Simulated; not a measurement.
# F_O (0) in a 72-atom cell of SiO2 (P3_121), part 2 of 2

Wanted: the geometry of F_O at charge 0 in SiO2 (P3_121), and the states that it brings. We take a cell of 72 host atoms with 1 O taken out and 1 F put in.

Plane-wave PAW DFT, r2SCAN; relaxation and single points of a defect supercell.

So far. Step 2 (Relaxation, r2SCAN): Among the bonds that opened: Si30–F14 1.62 to 2.58 Å.

### 3. Single point

Level of this step: plane-wave PAW DFT, r2SCAN; single point of a neutral defect supercell on the structure relaxed with r2SCAN; PAW set soft_1.

Defect states can disperse in a cell of this size, so the energy is taken again at a 2×2×2 shifted mesh, on the relaxed structure. This run also reports how far each state near the gap is spread, and the spin density at the nuclei.

The sampling is now a 2×2×2 shifted mesh.

Contents of q0_M1.point/input.yaml:

```yaml
crystal:
  checkpoint: "../q0_M1.relax.run"
  host: checkpoint
basis:
  ecutwfc: 500
  xc_grid: 2
hamiltonian:
  xc: r2scan
  pseudopotentials: { kind: paw, paw: { folder: soft_1 } }
kpoints:
  mp_grid: { grid: [2, 2, 2], shift: [0.5, 0.5, 0.5] }
magnetization:
  spin_polarized: true
  initial_magnetization: 1
  spin_locking: { lock_magnetization: hard }
scf:
  occupations: { method: fermi_dirac, width: 0.01 }
  max_iter: 80
output:
  forces: true
  eigenvalues: true
  charged_corrections:
    epsilon: [2.49, 2.49, 2.52]
    static_epsilon: [4.64, 4.64, 4.86]
    defect_position: [0.293394, 0.427913, 0.558959]
  eigenstates: { localisation: true }
  populations: true
  efg: {}
checkpoint:
  read: "../q0_M1.relax.run"
  write: "../q0_M1.point.run"
  compress: false
  write_wavefunctions: false
  write_every: 100000
```

Launch:

```sh
> dft run input.yaml --threads 4 --pin off --max-ram 15073MiB --backend cpu --events-out ev --progress --plain --runs-dir out
```

Numbers of over 12 decimals in the logs are rounded to 6 here.

Output:

```text
[...]
crystal.checkpoint: the structure is that of <dir>, a `relax` run, at its step 13: its result, under r2scan at a charge of 0 e; 72 atoms read, 0 with a starting moment; crystal.structure_sha256 for this input is
[...]
Crystal: 72 atoms, lattice volume = 908.797 Å³
Basis set: ecut = 500 eV, 23025 PW (Γ), exchange–correlation on 144×144×160 points (8 copies of the dense FFT grid, shifted against one another)
Bands: 265, of which v1, the nominal top of the filled ones, is band 193 counted from 1 (192 counted from 0)
Symmetry: 1 space group operations
[...]
k-points: 4 of 8 (time reversal used)
[...]
Stability of the state it starts from, as read at its close in the collinear treatment: not read, because the mixer in use, unlike msr1, does not test its closes by its own steps (another_mixer); its run was given moments
Starting moments: Σ|m| = 1 μB on 72 of 72 sites; this step starts from the density that it was given
[...]
SCF iter   5: F=-42960.220171 eV  HF=-42960.220171 eV  |F-HF|=2.60e-9  |Δ(HF+E_count)|=   1.81e-8  Δρ=1.29e-6 (↑1.28e-6 ↓1.29e-6)  dr2=5.24e-8  dr2_τ=4.29e-10  dr2_m=5.67e-10  M=1.000 μB ∫|m|=1.061 μB  ethr=2.60e-11  ⟨swp⟩=8.1  Hψ=8243  notcnv=0
SCF 1 converged in 5 iterations: F = -42960.220171 eV  dr2 = 5.24e-8
[...]
this state was not tested for a lower state beside it, because the mixer in use, unlike msr1, does not test its closes by its own steps (another_mixer; see scf.mixing.algorithm and scf.lower_state_search)
SCF converged after 5 iterations
Magnetization: 1.0000 μB (193.0000 up, 192.0000 down)
Absolute magnetization: 1.0641 μB (∫|ρ↑−ρ↓|, with the PAW one-centre terms)
[...]
Per-site moments (μB) at R_I (Å): [(-1.211809634669225e-5, 0.665361), (-2.287987873297757e-6, 0.665786), (6.458207219170622e-6, 0.662749), [... 69 left out ...]
Free energy (F): -42960.220171 eV
[...]
Internal energy: -42960.220171 eV  (E = F + TS)
E sigma→0 (E₀):  -42960.220171 eV
Fermi energy:    6.658933 (↑ 7.232513, ↓ 4.983599) eV
[...]
--- Forces (eV/Å), atoms counted from 1 ---
  atom   1  Si    -0.00078846    -0.00243682     0.00196640
  atom   2  Si    -0.00243320    -0.00142695    -0.00062613
  [... 1 atom left out ...]
  atom   4  O      0.00317050     0.00071794     0.00580024
  [... 4 atoms left out ...]
  atom   9  O     -0.00348365     0.00269522    -0.00271143
  atom  10  Si     0.00077638    -0.00510637     0.00008296
  [... 3 atoms left out ...]
  atom  14  F      0.00127151     0.00067964    -0.00101821
  atom  15  O     -0.00094144     0.00628937     0.00136878
  atom  16  O     -0.00281776     0.00134526    -0.00600592
  [... 13 atoms left out ...]
  atom  30  Si    -0.00800124     0.00302119     0.00754936
  [... 3 atoms left out ...]
  atom  34  O      0.00852107    -0.00347861    -0.00637308
  atom  35  O      0.00195912    -0.00405805    -0.00654509
  [... 9 atoms left out ...]
  atom  45  O     -0.00026032     0.00050942    -0.00144711
  [... 27 atoms left out ...]
  max |Σ_I F_I| component: 1.05e-3 eV/Å
--- PAW observables at the nuclei: V_zz in 10²¹ V/m², potentials from the cell's mean, atoms counted from 1 ---
  [... 6 lines on atoms farther from the defect left out ...]
  atom   4  O  V_zz =    +9.659454   η = 0.2158   by run symmetry: allowed
            electrostatic potential = -618.995664 V   contact ρ = 2152.021144 e/Å³   contact ρ_s (e/Å³): all electrons +0.027421, valence +0.031133
  [... 8 lines on atoms farther from the defect left out ...]
  atom   9  O  V_zz =    +8.787769   η = 0.3202   by run symmetry: allowed
[...]
atom  10  Si V_zz =    +2.269900   η = 0.0888   by run symmetry: allowed
[...]
atom  14  F  V_zz =   +11.606032   η = 0.1303   by run symmetry: allowed
[...]
atom  15  O  V_zz =    +7.936823   η = 0.3990   by run symmetry: allowed
[...]
atom  16  O  V_zz =    +9.284417   η = 0.2404   by run symmetry: allowed
[...]
atom  30  Si V_zz =    +2.034152   η = 0.8778   by run symmetry: allowed
[...]
atom  34  O  V_zz =    +8.623090   η = 0.3467   by run symmetry: allowed
[...]
atom  35  O  V_zz =    +9.212191   η = 0.1340   by run symmetry: allowed
[...]
atom  45  O  V_zz =    +8.920804   η = 0.2294   by run symmetry: allowed
[...]
--- Band table (eV; the first three rows and the last of 8) ---
[...]
[... further k-points left out ...]
--- Löwdin populations: 72 sites ---
  site symbol       q [e]    m [muB]
     0     Si      2.1992     0.0003
     1     Si      2.1967     0.0005
  [... 1 atom left out ...]
     3      O      6.7882     0.0027
  [... 4 atoms left out ...]
     8      O      6.7978     0.0008
     9     Si      2.1545     0.0150
  [... 3 atoms left out ...]
    13      F      7.4485     0.0366
    14      O      6.7714     0.0748
    15      O      6.7835     0.0053
  [... 13 atoms left out ...]
    29     Si      2.6204     0.6946
  [... 3 atoms left out ...]
    33      O      6.7761     0.0531
    34      O      6.7808     0.0341
  [... 9 atoms left out ...]
    44      O      6.7900     0.0034
  [... 27 atoms left out ...]
  spilling = 0.013584 (of n_electrons = 385.000000)
```

The job ended after 3.9 min (4 threads of Arm Neoverse V1, shared host; peak memory 6.1 GiB; 15 min of CPU time).

In the SCF lines HF is the Harris–Foulkes energy and dr2 the Hartree energy of the density residual, in eV; the loop may stop once dr2 is under the threshold and the program's other checks hold. Hψ counts applications of the Hamiltonian.

Under r2SCAN at a 2×2×2 shifted mesh the largest force component on this structure is 0.01 eV/Å.

From eigenstates.tsv, first k-point; energies on the run's zero. The participation number counts the atoms that a state is spread over, of 72; bands count from 0.

```
spin  band  energy (eV)  occupation  participation  largest share on  share
down   186        1.819        1.00           36.8               O32   0.05
down   187        1.879        1.00           29.9               O61   0.08
down   188        1.898        1.00           35.7               O13   0.06
down   189        1.909        1.00           38.3               O23   0.06
down   190        1.942        1.00           32.4               O58   0.06
down   191        1.992        1.00           36.1               O70   0.05
down   192        8.012        0.00            4.4              Si30   0.44
down   193        9.549        0.00           64.3              Si30   0.02
down   194       10.132        0.00           51.5               O62   0.03
down   195       10.248        0.00           49.8               O26   0.04
down   196       10.518        0.00           49.3               O44   0.05
  up   187        1.874        1.00           28.5               O61   0.08
  up   188        1.890        1.00           33.8                O5   0.06
  up   189        1.905        1.00           37.1               O50   0.05
  up   190        1.935        1.00           32.1               O58   0.06
  up   191        1.988        1.00           34.6               O70   0.05
  up   192        5.355        1.00            3.3              Si30   0.51
  up   193        9.485        0.00           66.3               O59   0.02
  up   194       10.095        0.00           52.9               O16   0.04
  up   195       10.206        0.00           53.1               O26   0.04
  up   196       10.430        0.00           50.5               O44   0.04
  up   197       10.777        0.00           47.2              Si30   0.07
```

Under r2SCAN at the first k-point of a 2×2×2 shifted mesh, the highest filled state is spin up, spread over 3 of 72 atoms, and the lowest empty one, 2.66 eV above it, is spin down, spread over 4 of 72 atoms.

Valence electrons by atom (Löwdin), nearest atoms first, with the excess over far atoms of the same element, which can also hold differences between inequivalent host sites (the log counts sites from 0):

```
atom  distance from the centre (Å)  electrons  excess
 F14                          0.80      7.449       -
Si10                          1.78      2.155  -0.045
Si30                          1.86      2.620   0.420
 O16                          2.51      6.783  -0.008
  O4                          2.63      6.788  -0.003
 O35                          2.64      6.781  -0.010
 O34                          2.80      6.776  -0.015
  O9                          3.00      6.798   0.007
```

The largest moments in the atoms' spheres: Si30 0.11, O15 0.07, O34 0.05, F14 0.05, O35 0.04, O16 0.01 μB.

Isotropic hyperfine couplings from the contact spin densities (Fermi contact term with core polarisation, no dipolar part), the largest:

```
atom  isotope  distance from the centre (Å)  contact spin density (e/Å³)  A (MHz)
Si30     29Si                          1.86                         9.98  -1314.9
 F14      19F                          0.80                         1.17    730.9
 O35      17O                          2.64                         1.03    -92.1
 O15      17O                          3.08                        0.899    -80.7
 O34      17O                          2.80                        0.723    -64.9
Si65     29Si                          3.97                        0.186    -24.5
 O16      17O                          2.51                        0.184    -16.5
 O45      17O                          3.27                        0.106     -9.5
 O54      17O                          5.43                       0.0499     -4.5
Si12     29Si                          4.06                       0.0264     -3.5
```

### 4. Outcome

```
charge                                                                 : 0
total moment                                                           : 1.00 μB, locked in the input
energy gained in the first finished relaxation of this state as set up : 4.73 eV, from the randomly displaced start
largest displacement from the ideal sites                              : 0.81 Å
neighbours of F14                                                      : Si 1.59, O 2.44, Si 2.58, O 2.62, O 2.69, O 2.95, O 2.96 Å
move of F14 off its site                                               : 0.81 Å
highest filled state at the first k-point                              : spin up, spread over 3 of 72 atoms
lowest empty state at the first k-point                                : 2.66 eV above it, spin down, spread over 4 of 72 atoms
largest contact hyperfine coupling                                     : -1315 MHz (29Si, Si30)
```

In words: At charge 0 the cell relaxes by 4.73 eV from its start (a figure that depends in part on that start) in its first finished relaxation; after the last one (r2SCAN) atoms stand up to 0.81 Å from the ideal sites; at the first k-point the highest filled state is spread over 3 of 72 atoms and the lowest empty one lies 2.66 eV above it. The energy fell by 4.730 eV from the randomly displaced start; against the sites as typed, F14 ends farthest off, by 0.81 Å, once the mean shift is taken out. F14 ends 0.80 Å from where it was put, so the defect's name tells the start alone. What this leaves open: r2SCAN makes the gap too small and tends to spread out bound carriers.

[Logs are printed without paths, hosts, clocks, repeated set-up lines and the standing remarks that a program may print on its own settings, such as how far it seeks lower states.]

[Hosts, paths, dates, database ids (printed as entryN), source tags and the programs' standing remarks are cut or masked in the printed files.]

[A defect's name tells the site on which it was built; relaxed atoms can leave that site.]

[For some hosts the program warned that the k-mesh of the response run may be too coarse for force constants and the static dielectric constant; such warnings are not shown here.]
